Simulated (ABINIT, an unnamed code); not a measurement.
## A GW run on MgTe (Fm-3m) in ABINIT, with inputs changed

What do changed inputs do to GW on MgTe (Fm-3m)?

Program: ABINIT 10.8.3. Level of theory: LDA and many-body steps on it, plane waves. Results are calculated unless marked as measured.

Report form: the programs' logs are mostly left out.

## Step 1: The structure

Symmetry: Fm-3m, No. 225, cubic system. The conventional cell has a = 5.945 Å, b = 5.945 Å, c = 5.945 Å, α = 90.00°, β = 90.00°, γ = 90.00°. Mg has 6 Te at 2.97 Å nearest. Te has 6 Mg at 2.97 Å nearest. Farther neighbours and most contacts between anions are not listed.

The cell and positions are those that the Materials Project relaxed with its own functionals (PBE, PBE+U or r2SCAN), kept fixed. This is not the form that MgTe usually takes at ambient conditions. Spin-orbit coupling is left out unless a step names it.

## Step 2: Screening, 4×4×4 mesh, 76 bands, screening to 141.5 eV

This step: ABINIT 10.8.3; RPA screening on LDA, plane waves, norm-conserving pseudopotentials.

The RPA dielectric matrix is built and inverted for each q.

run.abi

```
acell 3*1.0 Angstrom
rprim 
  -0.000000000000 2.972395220000 2.972395220000
  2.972395220000 -0.000000000000 2.972395220000
  2.972395220000 2.972395220000 -0.000000000000
ntypat 2
znucl 12 52
natom 2
typat 1 2
xred 
  0.000000000000 0.000000000000 0.000000000000
  0.500000000000 0.500000000000 0.500000000000
pp_dirpath "pseudos"
pseudos "Mg.upf, Te.upf"
ecut 38
ngkpt 4 4 4
nshiftk 1
shiftk 0 0 0
kptopt 1
chksymbreak 0
istwfk *1
occopt 1
irdwfk 1
optdriver 3
nband 76
ecuteps 5.2
inclvkb 2
awtr 1
symchi 1
indata_prefix "in"
outdata_prefix "out"
tmpdata_prefix "tmp"
```

Command:

```bash
$ OMP_NUM_THREADS=1 mpirun -n 4 abinit run.abi > log
```

The job ended after 19 s (4 MPI ranks of Intel Xeon Platinum 8488C (Sapphire Rapids), shared host; peak memory 0.84 GiB; 74 s of CPU time).

Numbers from this step:

* ε∞ with local fields, on this mesh, along the program's q direction: 13.78
* the same without local fields: 15.74
* plasma frequency: 26.13 eV
* plane waves in the screening matrix: 181

Local fields lower ε∞ by 12 %. On a Γ-centred mesh this coarse the value itself is usually too large, while a short band sum pulls it down.

## Step 3: Base

The self-energy is evaluated for the states that the input lists, and the levels follow from it, in one-shot runs by the linearised quasiparticle equation.

This step: G0W0 on LDA, plane waves, norm-conserving pseudopotentials.

Changes to run.abi since step 2:

```diff
@@ -23,8 +23,17 @@
 irdwfk 1
-optdriver 3
+optdriver 4
 nband 76
+gwcalctyp 0
+ecutsigx 38
+symsigma 1
+nkptgw 2
+kptgw 
+  0.0000000000 0.0000000000 0.0000000000
+  0.5000000000 0.5000000000 0.0000000000
+bdgw 
+  11 17
+  12 15
 ecuteps 5.2
-inclvkb 2
-awtr 1
-symchi 1
+irdscr 1
+ppmodel 1
 indata_prefix "in"
```

The job ended after 6.7 s (4 MPI ranks; peak memory 0.83 GiB).

Numbers from this step:

| Property | Result |
| --- | --- |
| G0W0 gap on the points computed | 1.706 eV |
| starting gap on the mesh | 0.3532 eV |
| k of the valence top | 0, 0, 0 |
| k of the conduction bottom | 0.5, 0.5, 0 |
| Z at the valence top | 0.791 |
| Z at the conduction bottom | 0.801 |
| least direct G0W0 gap on the computed points | 3.387 eV |

The gap on the mesh goes from 0.35 eV to 1.71 eV, a correction of +1.35 eV.

## Step 4: Scissors in G

Changes to run.abi since step 3:

```diff
@@ -38,2 +38,3 @@
 ppmodel 1
+mbpt_sciss 0.5 eV
 indata_prefix "in"
```

The job ended after 6.7 s (4 MPI ranks; peak memory 0.85 GiB; 25 s of CPU time).

This step gave:

| Property | Result |
| --- | --- |
| G0W0 gap on the points computed | 1.761 eV |
| starting gap on the mesh | 0.3532 eV |
| k of the valence top | 0, 0, 0 |
| k of the conduction bottom | 0.5, 0.5, 0 |
| Z at the valence top | 0.792 |
| Z at the conduction bottom | 0.802 |
| least direct G0W0 gap on the computed points | 3.446 eV |

## Step 5: Another k mesh than the file's

Changes to run.abi since step 4:

```diff
@@ -15,3 +15,3 @@
 ecut 38
-ngkpt 4 4 4
+ngkpt 5 5 5
 nshiftk 1
@@ -38,3 +38,2 @@
 ppmodel 1
-mbpt_sciss 0.5 eV
 indata_prefix "in"
```

The job ended after 2.1 s (4 MPI ranks; peak memory 0.05 GiB).

The run stopped with an error after 2.1 s.

The program's words: Cannot continue, basic dimensions/parameters reported in the header do not agree with input file. Check consistency between the content of the WFK external file and the input file.

The fault put into this input: another k mesh than the file's.

## Step 6: Side by side

Times are wall times on 4 MPI ranks of Intel Xeon Platinum 8488C (Sapphire Rapids), shared host, good to a factor of about two. A run's time includes the screening step that it read.

```csv
run,mesh,bands,screening cutoff (eV),DFT gap (eV),gap on the mesh (eV),direct (eV),ε∞ used,time
base,4×4×4,76,141.5,0.353,1.706,3.387,13.78,26 s
scissors in G,4×4×4,76,141.5,0.353,1.761,3.446,13.78,26 s
```

## Step 7: What came out

| Item | Value |
| --- | --- |
| base | 1.706 eV |
| scissors in G | 1.761 eV |
| known limits | not at the basis limit; exchange with frozen shells missing; no spin-orbit coupling; coarse k mesh |

In words: Scissors in G: +0.055 eV against base (keys changed: mbpt_sciss). Bands and cutoff are finite, so the gap is not at the basis limit. The miss can reach some tenths of an eV and take either sign; the mesh is an error of its own. In the G0W0 runs levels were corrected at 2 k points alone, so a gap called «on the mesh» is the least over those, and an edge elsewhere would be missed. The 4×4×4 mesh is coarse for this cell, which bears on the long-range parts of exchange and screening. The norm-conserving file of at least one element keeps a d shell over frozen s and p shells of the same row. Exchange with those shells is missing from the self-energy, an error of 0.3 to 0.9 eV in cases checked, whose sign depends on which edge lies on those atoms. The many-body steps are scalar-relativistic: spin-orbit coupling is not in them.

[Paths, hosts, dates, memory and timing lines, banners, echoed tables and standing remarks are left out of the program output.]

[Logs are printed without paths, hosts, clocks, repeated set-up lines and the standing remarks that a program may print on its own settings, such as how far it seeks lower states.]

[Runs of the session that timed out or met a known fault of the program may be left out.]

[Hosts, paths, dates, database ids (printed as entryN), source tags and the programs' standing remarks are cut or masked in the printed files.]

[G0W0 gaps are taken among the corrected bands and points alone; a level outside them can change the order at an edge.]

[Where the unnamed code stands beside ABINIT at settings called matched, ABINIT's density can come from a denser mesh and the files from another edition; pairs whose starting gaps differed by over 0.03 eV were left out, so agreement reads better than it is.]
